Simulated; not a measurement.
## What other settings do to the phonons of Li2O (Fm-3m)

Wanted: the effect of changed and faulty phonon settings on Li2O (Fm-3m).

Program: an electronic-structure code. Level of theory: DFT r2SCAN, scalar-relativistic, plane waves, PAW; PAW set soft_1. Results are calculated unless marked as measured.

**1. The starting structure**

It takes space group Fm-3m (No. 225, cubic). The conventional cell has a = 4.571 Å, b = 4.571 Å, c = 4.571 Å, α = 90.00°, β = 90.00°, γ = 90.00°. Nearest to Li lie 4 O at 1.98 Å. Nearest to O lie 8 Li at 1.98 Å. Farther neighbours and most contacts between anions are not listed.

**2. Linear response at the zone centre**

The cell comes from relaxations at this level that are not shown. The zone centre comes first: it holds the modes that light can see, as far as symmetry allows. The response to a homogeneous field gives the Born charges and the dielectric tensor.

Input file input.yaml:

```yaml
crystal:
  lattice:
    - [0.0, 2.2853788618, 2.2853788618]
    - [2.2853788618, 0.0, 2.2853788618]
    - [2.2853788618, 2.2853788618, 0.0]
  atoms:
    - { symbol: Li, position: [0.25, 0.25, 0.25] }
    - { symbol: Li, position: [0.75, 0.75, 0.75] }
    - { symbol: O, position: [0.0, 0.0, 0.0] }
kpoints:
  mp_grid: { grid: [8, 8, 8] }
hamiltonian:
  xc: r2scan
  pseudopotentials: { kind: paw, paw: { folder: soft_1 } }
scf:
  occupations: { method: fixed }
output:
  eigenvalues: true
phonons:
  method: dfpt
  dielectric: true
  rigid_motions: translations
```

Started as:

```bash
$ dft run input.yaml --threads 4 --pin off --max-ram 10240MiB --backend cpu --events-out ev --progress --plain --runs-dir out
```

Numbers of over 12 decimals in the logs are rounded to 6 here.

The program printed:

```text
Engine: dft, aarch64-unknown-linux-gnu
Pseudopotentials: kind: paw
Pseudopotential: Li, paw, valence charge 3, recommended cutoff 500 eV (meta_gga), soft_1/Li.paw
Pseudopotential: O, paw, valence charge 6, recommended cutoff 500 eV (meta_gga), soft_1/O.paw
Functional definition: r2SCAN
  parameter k0 = 0.174
  parameter k1 = 0.065
  parameter a1 = 4.9479
  exchange = r2scan_x(k0 = k0, k1 = k1, a1 = a1)
  correlation = r2scan_c
Crystal: 3 atoms, lattice volume = 23.873 Å³
Basis set: ecut = 500 eV, 609 PW (Γ), exchange–correlation on 240×240×240 points (1000 copies of the dense FFT grid, shifted against one another)
Bands: 10, of which v1, the nominal top of the filled ones, is band 6 counted from 1 (5 counted from 0)
Symmetry: 48 space group operations
k-points: 95 of 512 (irreducible under 4 space group operations, time reversal used)
Non-local potential: Li, projectors of the file, l = 0: 3, l = 1: 2, l = 2: 1
Non-local potential: O, projectors of the file, l = 0: 2, l = 1: 2, l = 2: 1
PAW form: soft (Blöchl's): semilocal exchange-correlation on the pseudo side does not see the compensation charge
PAW frozen core: O, regenerated for the run's functional (the file was generated under x = pbe(κ = 0.804, μ = 0.219515), c = pbe(β = 0.066725))
PAW one-centre angular grid: Li, 302 points (default); XC on 295 of its mesh's 2161 points in the sphere
PAW one-centre angular grid: O, 302 points (default); XC on 160 Gauss nodes
Initial density: superposition of atomic densities (chi_scale 0.1, normalization cell, long waves kept (reshape's long-wave potential 0.00 eV rms))
Initial wavefunctions: pseudopotential atomic-orbital guess
Functional: x = r2scan, c = r2scan; τ floored in thin density (d = 2e-4 eV/Å³)
SCF iter   1: F=—  HF=-981.667524 eV  |F-HF|=—  |Δ(HF+E_count)|=         —  Δρ=5.39e-2  dr2=5.28e-1  dr2_τ=7.50e-2  ethr=3.10e-3  ⟨swp⟩=4.0  Hψ=5097  notcnv=0  defer=145
preconditioner: auto → none  [insulator: Δε(μ)=5.694 eV  Ē_g=17.542 eV  n_scr=8 (ndim 8)  ℏωp=21.5 eV  f_vac=0.000  ε∞_Penn≈2.5]
SCF iter   2: F=—  HF=-982.090289 eV  |F-HF|=—  |Δ(HF+E_count)|=   4.23e-1  Δρ=3.14e-2  dr2=1.18e-1  dr2_τ=1.27e-2  ethr=3.10e-3  ⟨swp⟩=3.0  Hψ=2355  notcnv=0  defer=116
SCF iter   3: F=—  HF=-982.213497 eV  |F-HF|=—  |Δ(HF+E_count)|=   1.23e-1  Δρ=1.80e-2  dr2=7.53e-2  dr2_τ=6.90e-3  ethr=9.84e-4  ⟨swp⟩=2.1  Hψ=1450  notcnv=0  defer=143
SCF iter   4: F=—  HF=-982.200623 eV  |F-HF|=—  |Δ(HF+E_count)|=   1.29e-2  Δρ=9.09e-4  dr2=9.36e-5  dr2_τ=1.57e-5  ethr=6.28e-4  ⟨swp⟩=2.5  Hψ=1508  notcnv=0  defer=180
SCF iter   5: F=—  HF=-982.200630 eV  |F-HF|=—  |Δ(HF+E_count)|=   6.40e-6  Δρ=3.46e-4  dr2=1.58e-5  dr2_τ=2.34e-6  ethr=7.80e-7  ⟨swp⟩=2.0  Hψ=1749  notcnv=0  defer=180
SCF iter   6: F=—  HF=-982.200632 eV  |F-HF|=—  |Δ(HF+E_count)|=   2.55e-6  Δρ=1.68e-5  dr2=3.94e-8  dr2_τ=6.39e-9  ethr=1.31e-7  ⟨swp⟩=2.4  Hψ=1334  notcnv=0
SCF iter   7: F=—  HF=-982.200632 eV  |F-HF|=—  |Δ(HF+E_count)|=   4.36e-7  Δρ=2.32e-6  dr2=1.23e-9  dr2_τ=1.03e-10  ethr=3.28e-10  ⟨swp⟩=2.7  Hψ=1563  notcnv=0
SCF iter   8: F=-982.200632 eV  HF=-982.200632 eV  |F-HF|=4.43e-12  |Δ(HF+E_count)|=  1.64e-10  Δρ=2.67e-7  dr2=1.15e-11  dr2_τ=9.94e-13  ethr=1.00e-12  ⟨swp⟩=5.8  Hψ=4599  notcnv=0
the search or the solves at the SCF's close seem to have found levels that the self-consistency loop had missed (the run counts 3). By its estimate they hold under 1e-12 electrons; where the run keeps them, the occupations were computed again with them
SCF 1 converged in 8 iterations: F = -982.200632 eV  dr2 = 1.15e-11
  greatest PAW one-centre occupation: 0.999 electrons in one spin orbital (limit 2), on the Li atom at site 1 (counted from 0), in its partial waves of l = 0
DFPT response loops at Γ: preconditioner auto → none (the input reference at scf.mixing.eps_inf says where Resta's filter doesn't serve); β = 0.50; Broyden in place of MSR1
SCF converged after 8 iterations
Free energy (F): -982.200632 eV
Harris-Foulkes:  -982.200632 eV  (|F-HF|=4.43e-12)
Internal energy: -982.200632 eV  (E = F + TS)
E sigma→0 (E₀):  -982.200632 eV
Fermi energy:    2.691770 eV
--- Per-component energies (eV) ---
  E_band       = -183.297244
  E_kinetic    = 207.001833
  E_local      = -575.626387  (includes V_loc(G=0)·N_el)
  E_nonlocal   = 13.128452
  E_hartree    = 190.743960
  E_xc         = -91.044509
  E_vxc        = -131.076148  (∫ρ·V_xc dr)
  E_paw        = -214.534174  (= ΣΔE_a)
  E_vpaw       = -86.649607  (= ΣTr[D̂ρ^β])
  E_aug_tail   = 0.000630  (compensation charges beyond the density's cutoff)
  E_vtau       = 8.436132  (kinetic-family band-sum trace: ∫τ·v_τ [+ j·A + Jᵃ·Aᵃ] dr)
  E_ewald      = -511.838497
  E_core_change = -0.031941  (= ΣΔE_core)
  E_smearing   = -0.000000  (= −TS)
  E_closure    = 0.000000  (closes the sum)
  Σ components = -982.200632   (vs F -982.200632, Δ=0.00e0)
--- Band table (eV; the first three rows and the last of 95) ---
  k-point 0: bands = ["-41.4085", "-41.0552", "-13.7629", "2.6918", "2.6918", "2.6918", "8.9168", "15.9390", "15.9390", "15.9390"]
  k-point 1: bands = ["-41.3927", "-41.0665", "-13.7326", "2.1791", "2.6184", "2.6184", "9.3388", "15.9620", "16.1623", "16.1623"]
  k-point 2: bands = ["-41.3488", "-41.0995", "-13.6563", "1.1165", "2.4510", "2.4510", "10.3718", "15.7275", "16.3884", "16.3884"]
  k-point 94: bands = ["-41.2107", "-41.2107", "-13.4798", "0.8471", "1.1595", "1.1595", "10.7191", "14.3352", "18.3255", "18.3255"]
--- Phonons (Γ-DFPT): 2 representative perturbations + reference, on 95 of 512 k-points (Σ response iterations 10) ---
  k mesh reduced under 4 symmetry operations, with k and −k counted as one. Each operation leaves every solved perturbation unchanged. A smaller set is not considered because the functional reads the kinetic-energy density
  ASR residual: 1.669e-4 → 0.000e0 eV/Å²; symmetrization residual: 3.679e-7 eV/Å²
  ASR residual per site (eV/Å²): 4.31e-6 4.31e-6 1.67e-4
  Γ frequencies (cm⁻¹): 0.00 0.00 0.00 461.03 461.03 461.03 547.04 547.04 547.04
  ε∞ (high-frequency dielectric tensor):
        2.734504    -0.000000     0.000000
        0.000000     2.734504     0.000000
       -0.000000     0.000000     2.734504
  ε⁰ (static dielectric tensor: ions relaxed, cell fixed):
        6.947696    -0.000000    -0.000000
       -0.000000     6.947696    -0.000000
       -0.000000    -0.000000     6.947696
  ε⁰ − ε∞ (ionic part):
        4.213192    -0.000000    -0.000000
       -0.000000     4.213192    -0.000000
       -0.000000    -0.000000     4.213192
  softest optical mode at Γ: 461.03 cm⁻¹; the repairs (sum rule, projections) moved no ω² at Γ by more than (1.72 cm⁻¹)²
  Born effective charges Z* (e; rows j = field, columns β = displacement):
    site 0:
         0.89848    0.00000    0.00000
        -0.00000    0.89848    0.00000
        -0.00000   -0.00000    0.89848
    site 1:
         0.89848    0.00000    0.00000
        -0.00000    0.89848   -0.00000
         0.00000   -0.00000    0.89848
    site 2:
        -1.79695   -0.00000   -0.00000
         0.00000   -1.79695   -0.00000
         0.00000    0.00000   -1.79695
  Z* charge neutrality: 3.904e-5 e pre-enforcement
  k-mesh period / interband length: 25.9 Å / 1.04 Å = 24.94 at k = (0.0000, 0.0000, 0.0000), direct gap 6.225 eV — 14 or more, which is no proof of convergence
  optical modes at Γ without the LO–TO term, one row a degenerate level:
      ω (cm⁻¹)  modes    IR ((D/Å)²/amu)
        461.03      3            30.0705
        547.04      3             0.0000
  optical modes at Γ + LO–TO along q̂ = [1.0000, 0.0000, 0.0000]:
      ω (cm⁻¹)  modes    IR ((D/Å)²/amu)
        461.03      2            20.0470
        547.04      3             0.0000
        734.87      1            10.0235
  optical modes at Γ + LO–TO along q̂ = [0.0000, 1.0000, 0.0000]:
      ω (cm⁻¹)  modes    IR ((D/Å)²/amu)
        461.03      2            20.0470
        547.04      3             0.0000
        734.87      1            10.0235
  optical modes at Γ + LO–TO along q̂ = [0.0000, 0.0000, 1.0000]:
      ω (cm⁻¹)  modes    IR ((D/Å)²/amu)
        461.03      2            20.0470
        547.04      3             0.0000
        734.87      1            10.0235
```

Wall time 15 s (4 threads of Arm Neoverse V1, shared host); peak memory 3.1 GiB; 56 s of CPU time.

Numbers from this step:

```
gap on the k-mesh                                       : 5.772 eV
volume per atom                                         : 7.958 Å³
sum-rule residual before enforcement                    : 1.67e-4 eV/Å²
miss of the charge sum rule                             : 3.90e-5 e
point group                                             : m-3m
highest optical mode at the zone centre (no LO-TO term) : 547.0 cm⁻¹
lowest optical zone-centre mode                         : 461.0 cm⁻¹
mean high-frequency dielectric constant                 : 2.735
largest Born charge (third of the trace)                : -1.797 e
mean static dielectric constant                         : 6.948
top of the zone-centre spectrum with the field          : 734.9 cm⁻¹
```

Without the LO-TO term. Patterns of degenerate modes are one choice out of their space. Modes at Γ, with each element's share of the kinetic energy:

```csv
mode,frequency (cm⁻¹),symmetry,Li %,O %
1,0.0,acoustic,46,54
2,0.0,acoustic,46,54
3,0.0,acoustic,46,54
4,461.0,T1u,54,46
5,461.0,T1u,54,46
6,461.0,T1u,54,46
7,547.0,T2g,100,0
8,547.0,T2g,100,0
9,547.0,T2g,100,0
```

Displacements in mode 5 (461.0 cm⁻¹), the largest set to 1:
```
Li1  0.00  0.51 -1.00
Li2  0.00  0.51 -1.00
O3   0.00 -0.44  0.87
```

Displacements in mode 8 (547.0 cm⁻¹), the largest set to 1:
```
Li1  0.00  1.00 -0.91
Li2  0.00 -1.00  0.91
O3   0.00  0.00  0.00
```

Before it was imposed, the acoustic sum rule was missed by 1.7e-4 eV/Å² and the charge sum rule by 3.9e-5 e. Small misses are needed for a sound result but don't prove that mesh and cutoff are converged. The lowest optical mode is real, 461 cm⁻¹.

**3. The dispersion**

Stability and thermal properties need the whole zone. Linear response on a 4×4×4 q mesh gives force constants as far as a supercell of that size would, and the tensors from the zone-centre run are typed in so that the long-range dipole term is interpolated apart.

input.yaml, the sections that differ from step 2:

```yaml
phonons:
  method: dfpt
  qmesh: [4, 4, 4]
  temperatures: { t_max: 1000, t_step: 50 }
  qpath:
    path:
      - [[0.0, 0.0, 0.0], [0.5, 0.0, 0.5], [0.625, 0.25, 0.625]]
      - [[0.375, 0.375, 0.75], [0.0, 0.0, 0.0], [0.5, 0.5, 0.5], [0.5, 0.25, 0.75], [0.5, 0.0, 0.5]]
    npoints: 10
  non_analytic_term:
    high_frequency_dielectric_tensor: [[2.7345, 0.0, 0.0], [0.0, 2.7345, 0.0], [0.0, 0.0, 2.7345]]
    born_effective_charges:
      - { species: Li, tensor: [[0.8985, 0.0, 0.0], [0.0, 0.8985, 0.0], [0.0, 0.0, 0.8985]] }
      - { species: Li, tensor: [[0.8985, 0.0, 0.0], [0.0, 0.8985, 0.0], [0.0, 0.0, 0.8985]] }
      - { species: O, tensor: [[-1.797, 0.0, 0.0], [0.0, -1.797, 0.0], [0.0, 0.0, -1.797]] }
    source: "zone-centre run at this cell"
# crystal, kpoints, hamiltonian, scf, output: as in step 2
```

The program printed:

```text
Warning: phonons: the dynamical matrix that this run interpolates holds no multipole term above the dipole-dipole one, and a site of this crystal is no centre of inversion, so its interpolated transverse optical and acoustic branches and sound speeds can stay off near Gamma, and the density of states and the thermodynamics with them. What a run solves at a wave vector of phonons.qpoints, Gamma apart, where the deck admits one, is free of this, and under fd what a larger phonons.supercell samples
[...]
Crystal: 3 atoms, lattice volume = 23.873 Å³
Basis set: ecut = 500 eV, 609 PW (Γ), exchange–correlation on 240×240×240 points (1000 copies of the dense FFT grid, shifted against one another)
Bands: 10, of which v1, the nominal top of the filled ones, is band 6 counted from 1 (5 counted from 0)
Symmetry: 48 space group operations
k-points: 95 of 512 (irreducible under 4 space group operations, time reversal used)
[...]
SCF iter   1: F=—  HF=-981.667524 eV  |F-HF|=—  |Δ(HF+E_count)|=         —  Δρ=5.39e-2  dr2=5.28e-1  dr2_τ=7.50e-2  ethr=3.10e-3  ⟨swp⟩=4.0  Hψ=5097  notcnv=0  defer=145
[...]
SCF iter   9: F=-982.200632 eV  HF=-982.200632 eV  |F-HF|=1.14e-13  |Δ(HF+E_count)|=  1.36e-12  Δρ=1.03e-8  dr2=2.65e-14  dr2_τ=9.07e-16  ethr=1.00e-12  ⟨swp⟩=4.8  Hψ=4016  notcnv=0
[...]
SCF 1 converged in 9 iterations: F = -982.200632 eV  dr2 = 2.65e-14
[...]
NSCF: frozen V_eff on 29 k-points
[...]
SCF converged after 9 iterations
Free energy (F): -982.200632 eV
[...]
Internal energy: -982.200632 eV  (E = F + TS)
E sigma→0 (E₀):  -982.200632 eV
Fermi energy:    2.691774 eV
[...]
--- Band table (eV; the first three rows and the last of 95) ---
[...]
ASR residual: 1.066e-5 → 0.000e0 eV/Å²; symmetrization residual: 3.621e-7 eV/Å²
  ASR residual per site (eV/Å²): 1.89e-6 1.89e-6 1.07e-5
  Γ frequencies (cm⁻¹): 0.00 0.00 0.00 461.03 461.03 461.03 547.04 547.04 547.04
--- Phonons (arbitrary-q DFPT): 8 irreducible q on the 4×4×4 mesh ---
  q = [0.0000, 0.0000, 0.0000] (star 1, of the zone-centre solve; hermiticity 1.25e-7, symmetrization 2.58e-14): -0.00 -0.00 -0.00 461.03 461.03 461.03 547.04 547.04 547.04
  q = [0.0000, 0.0000, 0.2500] (star 8, 2 solved perturbations on 288 of 512 k-point pairs; hermiticity 4.08e-7, symmetrization 1.73e-13): 191.33 191.33 273.07 461.74 461.74 525.18 525.18 547.31 691.54
[...]
q = [0.0000, 0.2500, 0.2500] (star 6, 4 solved perturbations in 528 linear systems a pass and spin channel, the states on 164 of 512 k-point pairs; hermiticity 2.38e-7, symmetrization 1.65e-14): 187.99 187.99 339.46 426.18 431.87 431.87 575.57 575.57 738.43
[...]
sum rule: each row above includes the acoustic sum rule's correction from the zone centre's row sums; it moved no ω² by more than (0.43 cm⁻¹)²
  mesh force constants: q→R imaginary residual 4.02e-18; ASR residual 1.066e-5 → 0.000e0 eV/Å²; symmetrization residual 8.882e-15 eV/Å²
  interpolated dispersion: 63 rows × 9 modes
  density of states and harmonic sums: on the 24×24×24 q-mesh, interpolated from the force constants of a 4×4×4 supercell (with the dipole–dipole term of supplied tensors)
  largest difference from the sums on the solved wave vectors: F 8.66e-3 eV, S 1.28e-5 and C_V 3.95e-6 eV/K
  zero-point energy: 0.248946 eV/cell   skipped modes (ω ≤ 0): 3   left out of the sums: 2.41e-5 of the cell's modes: C_V's classical limit lies that fraction below 3 k_B per atom; for a crystal, a wire or a layer, F and S can be off by more, and a phonons.interpolated_qmesh denser along its periods is the remedy for the sampling
```

It took 2.6 min on 4 threads; peak memory 4.2 GiB.

Numbers from this step:

```yaml
sum_rule_residual_before_enforcement: 1.07e-5 eV/Å²
lowest_frequency_on_the_path: 0 cm⁻¹
highest_frequency_on_the_path_or_at_a_solved_wavevector: 745.7 cm⁻¹
mean_frequency: 446.2 cm⁻¹
debye_temperature_second_moment: 869 K
logarithmic_mean_frequency: 421.2 cm⁻¹
lowest_mode_on_the_q_mesh_acoustic_modes_at_gamma_apart: 188.0 cm⁻¹
zero_point_energy_per_atom: 82.98 meV
heat_capacity_at_300_k: 17.16 J/(mol atoms K)
vibrational_entropy_at_300_k: 11.91 J/(mol atoms K)
```

Frequencies (cm⁻¹) solved at each irreducible wavevector; negative means imaginary. Frequencies by wavevector, by row:

```csv
q in reciprocal lattice units,star,mode 1,mode 2,mode 3,mode 4,mode 5,mode 6,mode 7,mode 8,mode 9
0 0 0,1,0,0,0,461,461,461,547,547,547
0 0 0.25,8,191.3,191.3,273.1,461.7,461.7,525.2,525.2,547.3,691.5
0 0 -0.5,4,287.1,287.1,421,467.3,467.3,488.2,488.2,586,586.6
0 0.25 0.25,6,188,188,339.5,426.2,431.9,431.9,575.6,575.6,738.4
0 0.25 -0.5,24,295,320.9,336.2,399.3,403.5,467.3,565.9,592.7,691.5
0 0.25 -0.25,12,242.9,298.5,390.5,429.2,435.1,468.4,511.3,610.2,661.5
0 -0.5 -0.5,3,249.3,292.2,292.2,379.5,379.5,482.1,602.6,602.6,745.7
0.25 -0.5 -0.25,6,267.2,275.9,387.3,434.9,434.9,476.4,476.4,657.2,676.8
```

Symmetry leaves 8 wavevectors to solve. The lowest mode among them, the acoustic zeros apart, lies at q = (0, 0.25, 0.25) and is real, 188 cm⁻¹.

[end of part 1 of 3]

[Logs are printed without paths, hosts, clocks, repeated set-up lines and the standing remarks that a program may print on its own settings, such as how far it seeks lower states.]

[Hosts, paths, dates, database ids (printed as entryN), source tags and the programs' standing remarks are cut or masked in the printed files.]
